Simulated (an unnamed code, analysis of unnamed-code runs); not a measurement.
# The vacancy V_Cl in SrClF (P4/nmm) at charge 0, part 2 of 2

One charge state (0) of a vacancy in SrClF (P4/nmm), run in a cell of 108 host atoms with 1 Cl taken out.

unnamed code; plane-wave PAW DFT, LDA; relaxation and single points of a defect supercell.

So far: The structure; Geometry, LDA.

## 3. Levels and charges at this geometry

Level of this step: plane-wave PAW DFT, LDA; single point of a neutral defect supercell on the structure relaxed with LDA (unnamed code).

This run also reports how far each state near the gap is spread, and the spin density at the nuclei.

Input file q0_M1.point/input.yaml:

```yaml
crystal:
  checkpoint: "../q0_M1.relax_smeared.run"
  host: checkpoint
basis:
  ecutwfc: 420
  xc_grid: 2
hamiltonian:
  xc: lda
kpoints:
  mp_grid: { grid: [1, 1, 1] }
magnetization:
  spin_polarized: true
  initial_magnetization: 1
  spin_locking: { lock_magnetization: hard }
scf:
  occupations: { method: fermi_dirac, width: 0.01 }
  max_iter: 60
output:
  forces: true
  eigenvalues: true
  charged_corrections:
    epsilon: [3.08, 3.08, 3.02]
    static_epsilon: [7.75, 7.75, 7.61]
    defect_position: [0.5, 0.333333, 0.321948]
  eigenstates: { localisation: true }
  populations: true
  efg: {}
  band_densities: [{ bands: [v1, v1] }, { bands: [c1, c1] }]
  write_density: true
  write_potential: true
  volumetric_format: npy
checkpoint:
  write: "../q0_M1.point.run"
  compress: false
  write_wavefunctions: false
  write_every: 100000
```

Started as:

```bash
> dft run input.yaml --threads 4 --pin off --max-ram 15073MiB --backend cpu --events-out ev --progress --plain --runs-dir out
```

Numbers of over 12 decimals in the logs are rounded to 6 here.

Log:

```text
[...]
crystal.checkpoint: the structure is that of <dir>, a `relax` run, at its step 6: its result, under lda at a charge of 0 e; 107 atoms read, 0 with a starting moment; no density is read with it (checkpoint.read); crystal.structure_sha256 for this input is
Sr: output.efg is read without spin–orbit coupling, which moves field gradients at and beside such atoms by some per cent and up to a factor of two; PAW files take it under magnetization.noncollinear and magnetization.spin_orbit
[...]
Crystal: 107 atoms, lattice volume = 1975.673 Å³
Basis set: ecut = 420 eV, 38661 PW (Γ), exchange–correlation on 162×162×192 points (8 copies of the dense FFT grid, shifted against one another)
Bands: 536, of which v1, the nominal top of the filled ones, is band 429 counted from 1 (428 counted from 0)
Symmetry: 1 space group operations
[...]
k-points: 1
[...]
Starting moments: Σ|m| = 1 μB on 107 of 107 sites
[...]
SCF iter   1: F=—  HF=-189503.445287 eV  |F-HF|=—  |Δ(HF+E_count)|=         —  Δρ=8.29e-2 (↑8.29e-2 ↓8.25e-2)  dr2=5.42e2  dr2_m=3.16e-2  M=1.000 μB ∫|m|=1.046 μB  β_m=0.30  ethr=3.10e-3  ⟨swp⟩=8.0  Hψ=5742  notcnv=0  defer=164
[...]
SCF iter  12: F=-189369.931850 eV  HF=-189369.931850 eV  |F-HF|=3.09e-9  |Δ(HF+E_count)|=   2.41e-8  Δρ=3.74e-7 (↑3.74e-7 ↓3.56e-7)  dr2=9.87e-9  dr2_m=6.68e-11  M=1.000 μB ∫|m|=1.016 μB  ethr=1.17e-11  ⟨swp⟩=27.5  Hψ=11812  notcnv=0
SCF 1 converged in 12 iterations: F = -189369.931850 eV  dr2 = 9.87e-9
[...]
SCF converged after 12 iterations
Stability checked in part: among states of this total moment the steps that led to this state did not find it unstable. No probe was made; neither looks for a lower state of another moment (fixed_total_moment; see scf.lower_state_search)
Magnetization: 1.0000 μB (429.0000 up, 428.0000 down)
Absolute magnetization: 1.0152 μB (∫|ρ↑−ρ↓|, with the PAW one-centre terms)
[...]
Per-site moments (μB) at R_I (Å): [(0.000209087, 1.003701), (0.000618219, 1.003232), (0.000220565, 1.238281), [... 104 left out ...]
Free energy (F): -189369.931850 eV
[...]
Internal energy: -189369.931850 eV  (E = F + TS)
E sigma→0 (E₀):  -189369.931850 eV
Fermi energy:    9.988109 (↑ 10.099792, ↓ 7.699652) eV
[...]
--- Forces (eV/Å), atoms counted from 1 ---
  atom   1  Sr     0.00001352    -0.00109071     0.00197695
  atom   2  Sr    -0.00002554    -0.00084863    -0.00195958
  [... 34 atoms left out ...]
  atom  37  Sr    -0.00267679    -0.00233110     0.00222042
  [... 9 atoms left out ...]
  atom  47  F      0.00015487     0.00321699    -0.00713504
  [... 1 atom left out ...]
  atom  49  Sr    -0.00176844     0.00209679     0.00165809
  atom  50  Sr    -0.00047442     0.00043988    -0.00538937
  [... 7 atoms left out ...]
  atom  58  F      0.00027735    -0.00322588    -0.00611452
  atom  59  F      0.00350323    -0.00001569    -0.00759095
  [... 12 atoms left out ...]
  atom  72  Sr     0.00277805    -0.00195641     0.00192059
  [... 2 atoms left out ...]
  atom  75  Cl    -0.00384276     0.00346768     0.00312182
  [... 8 atoms left out ...]
  atom  84  Sr     0.00252843     0.00100238     0.00086913
  [... 10 atoms left out ...]
  atom  95  F     -0.00356787     0.00055369    -0.00613818
  [... 12 atoms left out ...]
  max |Σ_I F_I| component: 1.05e-5 eV/Å
--- PAW observables at the nuclei: V_zz in 10²¹ V/m², potentials from the cell's mean, atoms counted from 1 ---
  [... 72 lines on atoms farther from the defect left out ...]
  atom  37  Sr V_zz =    +1.157275   η = 0.0733   by run symmetry: allowed
            electrostatic potential = -5509.492263 V   contact ρ = 399263.473710 e/Å³   contact ρ_s (e/Å³): all electrons +1.046194, valence +1.038263
  [... 18 lines on atoms farther from the defect left out ...]
  atom  47  F  V_zz =    +0.639999   η = 0.1870   by run symmetry: allowed
[...]
atom  49  Sr V_zz =    +1.156125   η = 0.0656   by run symmetry: allowed
[...]
atom  50  Sr V_zz =    +2.233819   η = 0.0033   by run symmetry: allowed
[...]
atom  58  F  V_zz =    +0.640101   η = 0.1877   by run symmetry: allowed
[...]
atom  59  F  V_zz =    +0.639835   η = 0.1890   by run symmetry: allowed
[...]
atom  72  Sr V_zz =    +1.157383   η = 0.0697   by run symmetry: allowed
[...]
atom  75  Cl V_zz =    -1.686266   η = 0.4571   by run symmetry: allowed
[...]
atom  84  Sr V_zz =    +1.154251   η = 0.0727   by run symmetry: allowed
[...]
atom  95  F  V_zz =    +0.639387   η = 0.1845   by run symmetry: allowed
[...]
--- Band table (eV) ---
[...]
--- Löwdin populations: 107 sites ---
  site symbol       q [e]    m [muB]
     0     Sr      8.3305     0.0008
     1     Sr      8.3309     0.0015
  [... 34 atoms left out ...]
    36     Sr      8.3845     0.0851
  [... 9 atoms left out ...]
    46      F      7.7669     0.0049
  [... 1 atom left out ...]
    48     Sr      8.3845     0.0851
    49     Sr      8.3938     0.0911
  [... 7 atoms left out ...]
    57      F      7.7669     0.0049
    58      F      7.7669     0.0049
  [... 12 atoms left out ...]
    71     Sr      8.3845     0.0851
  [... 2 atoms left out ...]
    74     Cl      7.6827     0.0067
  [... 8 atoms left out ...]
    83     Sr      8.3845     0.0850
  [... 10 atoms left out ...]
    94      F      7.7669     0.0049
  [... 12 atoms left out ...]
  spilling = 0.009798 (of n_electrons = 857.000000)
--- Band densities, each state counted as filled ---
  window                                       electrons  max residual (eV)  cut levels
  bands: [v1, v1]                    1.000000 + 1.000000             1.7e-4           0
  bands: [c1, c1]                    1.000000 + 1.000000             2.3e-4           0
```

Elapsed: 2.2 min, on 4 threads of Arm Neoverse V1, shared host; peak memory 4.8 GiB.

The column dr2 measures how far the density is from self-consistency, as an energy; F and HF (Harris–Foulkes) agree once it is small.

From eigenstates.tsv, first k-point; energies on the run's zero. The participation number counts the atoms that a state is spread over, of 107; bands count from 0.

```tsv
spin	band	energy (eV)	occupation	participation	largest share on	share
down	422	4.903	1.00	28.6	Cl63	0.05
down	423	4.941	1.00	32.1	Cl4	0.05
down	424	4.941	1.00	32.1	Cl63	0.05
down	425	5.010	1.00	49.0	Cl28	0.04
down	426	5.023	1.00	34.8	Cl92	0.04
down	427	5.023	1.00	34.9	Cl45	0.04
down	428	10.368	0.00	15.6	Sr50	0.11
down	429	10.602	0.00	92.6	Cl56	0.01
down	430	11.439	0.00	70.7	Cl28	0.02
down	431	11.459	0.00	94.6	Sr50	0.02
down	432	11.510	0.00	69.6	Sr25	0.03
up	423	4.939	1.00	31.5	Cl4	0.05
up	424	4.939	1.00	31.5	Cl63	0.05
up	425	5.009	1.00	48.8	Cl28	0.04
up	426	5.022	1.00	34.1	Cl92	0.04
up	427	5.022	1.00	34.1	Cl45	0.04
up	428	9.608	1.00	13.4	Sr50	0.12
up	429	10.592	0.00	93.0	Cl56	0.01
up	430	11.424	0.00	98.0	Cl3	0.01
up	431	11.433	0.00	74.1	Cl28	0.02
up	432	11.499	0.00	73.4	Sr25	0.03
up	433	11.804	0.00	23.4	Sr37	0.09
```

Under LDA at the zone centre alone, the highest filled state is spin up, spread over 13 of 107 atoms, and the lowest empty one, 0.76 eV above it, is spin down, spread over 16 of 107 atoms.

Löwdin populations of the atoms near the centre, and their excess over far atoms of the same element, which can also hold differences between inequivalent host sites (the log counts sites from 0):

```tsv
atom	distance from the centre (Å)	electrons	excess
Sr50	2.98	8.394	0.063
Sr72	3.02	8.385	0.054
Sr84	3.03	8.384	0.054
Sr37	3.04	8.385	0.054
Sr49	3.04	8.385	0.054
F95	3.12	7.767	0.002
F47	3.13	7.767	0.002
F58	3.13	7.767	0.002
```

The atoms' spheres hold 0.15 of the 1 μB, none over 0.02 μB.

Isotropic hyperfine couplings from the contact spin densities (Fermi contact term with core polarisation, no dipolar part), the largest:

```tsv
atom	isotope	distance from the centre (Å)	contact spin density (e/Å³)	A (MHz)
F58	19F	3.13	0.0963	60.1
F95	19F	3.12	0.0963	60.1
F47	19F	3.13	0.0963	60.0
F59	19F	3.13	0.0963	60.0
Sr37	87Sr	3.04	1.05	-30.1
Sr49	87Sr	3.04	1.05	-30.1
Sr72	87Sr	3.02	1.05	-30.1
Sr84	87Sr	3.03	1.04	-30.1
Sr50	87Sr	2.98	0.763	-22.0
Cl40	35Cl	3.43	0.261	16.9
```

Spin density in the ac plane at fractional y = 0.333, through the centre, with atoms of Sr and Cl and F within 0.45 Å of it.

Ten even steps from '0' (-0.02 × 1e-2 e/Å³) to '9' (3.84 × 1e-2 e/Å³), each cell a mean:
```
0000000000000000000000000000000000
0000000000000000000000000000000000
0000000000000000000000000000000000
0000000000000000000000000000000000
0000000000000000000000000000000000
0000000000000000000000000000000000
0000000000000000000000000000000000
0000000000000000000000000000000000
0000000000000000000000000000000000
0000000000000000000000000000000000
0000000000000000000000000000000000
0000000000111000000000110000000000
0000000000022001121100300000000000
0000000000000123444321000000000000
0000000000013467777653210000000000
0000000000124689999875310000000000
0000000000123578999864310000000000
0000000000012357887643110000000000
0000000000001234665421000000000000
0000000000000012332100000000000000
0000000000000000000000000000000000
0000000000000000000000000000000000
0000000000000000231000000000000000
0000000000000000111000000000000000
```
Columns run along a (12.1 Å), rows up along c (13.6 Å). Atoms in or near the plane, at fractional coordinates: Sr at (0.17, 0.10), Cl at (0.17, 0.32), F at (0.00, 0.00), Sr at (0.17, 0.60), Cl at (0.17, 0.82), F at (0.00, 0.50), Sr at (0.50, 0.10), F at (0.33, 0.00), Sr at (0.50, 0.60), Cl at (0.50, 0.82), F at (0.33, 0.50), Sr at (0.83, 0.10), Cl at (0.83, 0.32), F at (0.67, 0.00) and more.

Electrostatic potential energy in the ac plane at fractional y = 0.333, through the centre, with atoms of Sr and Cl and F within 0.45 Å of it. With pseudopotentials it is smooth inside the atoms' cores, unlike the true potential.

Ten even steps from '0' (-90 eV) to '9' (12 eV), each cell a mean:
```
6799999999766999999998668999999986
9999999999999999999999999999999999
9999988999999999889999999998889999
9998644699999997545899999985457999
9998544689999996445899999975447999
9999877899999999878999999998789999
9999999999999999999999999999999999
9999888999999999888999999998889999
9998522589999986224799999973236899
9997100279999983000689999850004899
8998633689989987435899899975347999
5699989999655899989997557999899985
6799999999756999999997668999999986
9999999999999999999999999999999999
9999988999999999999999999998889999
9998644699999999999999999985457999
9998544689999999999999999975447999
9999877899999999999999999998789999
9999999999999999999999999999999999
9999888899999999888999999998889999
9998522589999986213799999973136899
9997100279999983000689999850004899
8998634689989997435899889975347999
5699989999655899999997557999899985
```
Columns run along a (12.1 Å; values clipped at the 3rd and 97th percentile), rows up along c (13.6 Å). Atoms in or near the plane, at fractional coordinates: Sr at (0.17, 0.10), Cl at (0.17, 0.32), F at (0.00, 0.00), Sr at (0.17, 0.60), Cl at (0.17, 0.82), F at (0.00, 0.50), Sr at (0.50, 0.10), F at (0.33, 0.00), Sr at (0.50, 0.60), Cl at (0.50, 0.82), F at (0.33, 0.50), Sr at (0.83, 0.10), Cl at (0.83, 0.32), F at (0.67, 0.00) and more.

Valence density in the ac plane at fractional y = 0.333, through the centre, with atoms of Sr and Cl and F within 0.45 Å of it. It is the smooth field of the valence electrons, not physical close to the nuclei.

Ten steps, logarithmic in the rise over the least value, from '0' (0.02 × 1e0 e/Å³) to '9' (9.55 × 1e0 e/Å³), each cell a mean:
```
8731000014787420000136885200000258
3211111111233111111012332111111123
0012344321000123444210000134443210
0024655542000135656421001356565310
0024655642000135556521001356565310
0013455421000124554310000134553200
0001122100000001221100000012221000
0001233210000012333100000023332000
0014666631000135666420000256665200
1125766642111146767521111367676311
5423566532454335666423553246664335
9842222224898522222247996312221369
8731000014798520000136885200000258
3211111111333100000012332111111123
0012444321000000000000000134443210
0124655542000000000000001356565310
0024655642000000000000001356565310
0013455421000000000000000134553200
0001122100000000000000000011221000
0001233210000012343100000023332000
0014666631000135666420000256665300
1125766642111146767521111367676311
5423566533455335665424553246664335
9842222224899521222147996312221369
```
Columns run along a (12.1 Å), rows up along c (13.6 Å). Atoms in or near the plane, at fractional coordinates: Sr at (0.17, 0.10), Cl at (0.17, 0.32), F at (0.00, 0.00), Sr at (0.17, 0.60), Cl at (0.17, 0.82), F at (0.00, 0.50), Sr at (0.50, 0.10), F at (0.33, 0.00), Sr at (0.50, 0.60), Cl at (0.50, 0.82), F at (0.33, 0.50), Sr at (0.83, 0.10), Cl at (0.83, 0.32), F at (0.67, 0.00) and more.

From the caveats of place-levels on the LDA run of this state at the zone centre alone, each cut to its opening words:

- charge 0 (1 μB): its only k-point is the zone centre, where a defect's energies can be off by tenths of an eV or more

## 4. What came out

| Quantity | Value |
| --- | --- |
| charge | 0 |
| total moment | 1.00 μB, locked in the input |
| energy gained in the first finished relaxation of this state as set up | 1.87 eV, from the randomly displaced start |
| largest displacement from the ideal sites | 0.03 Å |
| atoms nearest to the centre | Sr 2.98, Sr 3.02, Sr 3.03, Sr 3.04, Sr 3.04, F 3.12, F 3.13, F 3.13, F 3.13 Å |
| highest filled state at the first k-point | spin up, spread over 13 of 107 atoms |
| lowest empty state at the first k-point | 0.76 eV above it, spin down, spread over 16 of 107 atoms |
| largest contact hyperfine coupling | 60 MHz (19F, F58) |

At charge 0 the cell relaxes by 1.87 eV from its start (a figure that depends in part on that start) in its first finished relaxation; after the last one (LDA) atoms stand up to 0.03 Å from the ideal sites; at the first k-point the highest filled state is spread over 13 of 107 atoms and the lowest empty one lies 0.76 eV above it. place-levels (LDA) holds charge 0 at 1 μB, and puts (+1/0) at 4.50 eV above the valence top, with a gap of 5.53 eV. The energy fell by 1.873 eV from the randomly displaced start; against the sites as typed, Cl51 ends farthest off, by 0.03 Å, once the mean shift is taken out. Keep in mind: sampling at the zone centre alone can move energies of charged and open-shell states by tenths of an eV or more in cells of this size; LDA makes the gap too small and tends to spread out bound carriers.

[Logs are printed without paths, hosts, clocks, repeated set-up lines and the standing remarks that a program may print on its own settings, such as how far it seeks lower states.]

[Hosts, paths, dates, database ids (printed as entryN), source tags and the programs' standing remarks are cut or masked in the printed files.]

[A defect's name tells the site on which it was built; relaxed atoms can leave that site.]

[For some hosts the program warned that the k-mesh of the response run may be too coarse for force constants and the static dielectric constant; such warnings are not shown here.]
